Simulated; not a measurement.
# Calculated records

```xyz
6
Lattice="1.765 -6.759 0.000 1.765 6.759 0.000 0.000 0.000 3.565" Properties=species:S:1:pos:R:3 pbc="T T T" subject="TiSi2: spectral function in the small cell's zone" method="DFT, PBE, plane-wave PAW, default files, scalar-relativistic" program="unnamed code" settings="cutoff 420 eV, 10×10×10 k-mesh, Fermi-Dirac occupations, smearing width 0.05 eV, photon energies (21.2, 40.8, 100, 1486.7, 9251.7) eV, gaussian fwhm 0.35 eV, lorentzian fwhm at zero 0.05 eV, sample temperature 300 K, light unpolarised, analyser angle 45 deg from the beam (unpolarised) or the polarisation (linear), emission gaussian fwhm 0.8 eV, DOS k mesh 14×14×14, DOS method tetrahedron, spectral half width 0.1 eV, supercell matrix ([2, -1, 0], [-1, 2, 0], [0, 0, 1]), paw" cost="1 run, 9.8 s in all on 4 threads of Intel Xeon 6975P-C (Granite Rapids), shared host (the runs of this entry)" least_gap_of_the_main_run_on_its_meshes_and_path="under 0.05 eV or none" weight_of_the_stored_levels_near_the_edges_6_ev_each_way_at_most_held_by_levels_of_under_half_a_state="56 %, in 10.5 levels a point" strongest_listed_peak_within_13_ev_of_the_zero_at_1486p7_ev="2.5 eV binding, led by Si 3p" strongest_listed_peak_within_13_ev_of_the_zero_at_21p2_ev="2.2 eV binding, mostly Ti 3d" ti_3d_centre_of_the_filled_part="-2.75 eV (3.3 states an atom)"
Ti    1.765    5.365    0.891
Ti    1.765   -5.365    2.674
Si    1.765   -3.384    0.891
Si    1.765    3.384    2.674
Si    1.765    0.787    0.891
Si    1.765   -0.787    2.674
```

[Logs are printed without paths, hosts, clocks, repeated set-up lines and the standing remarks that a program may print on its own settings, such as how far it seeks lower states.]

[Hosts, paths, dates, database ids (printed as entryN), source tags and the programs' standing remarks are cut or masked in the printed files.]

[Maps of the electrostatic potential energy from the program leave out the sawtooth potential of an applied field or a dipole correction, so their vacuum need not be flat; work functions include it.]
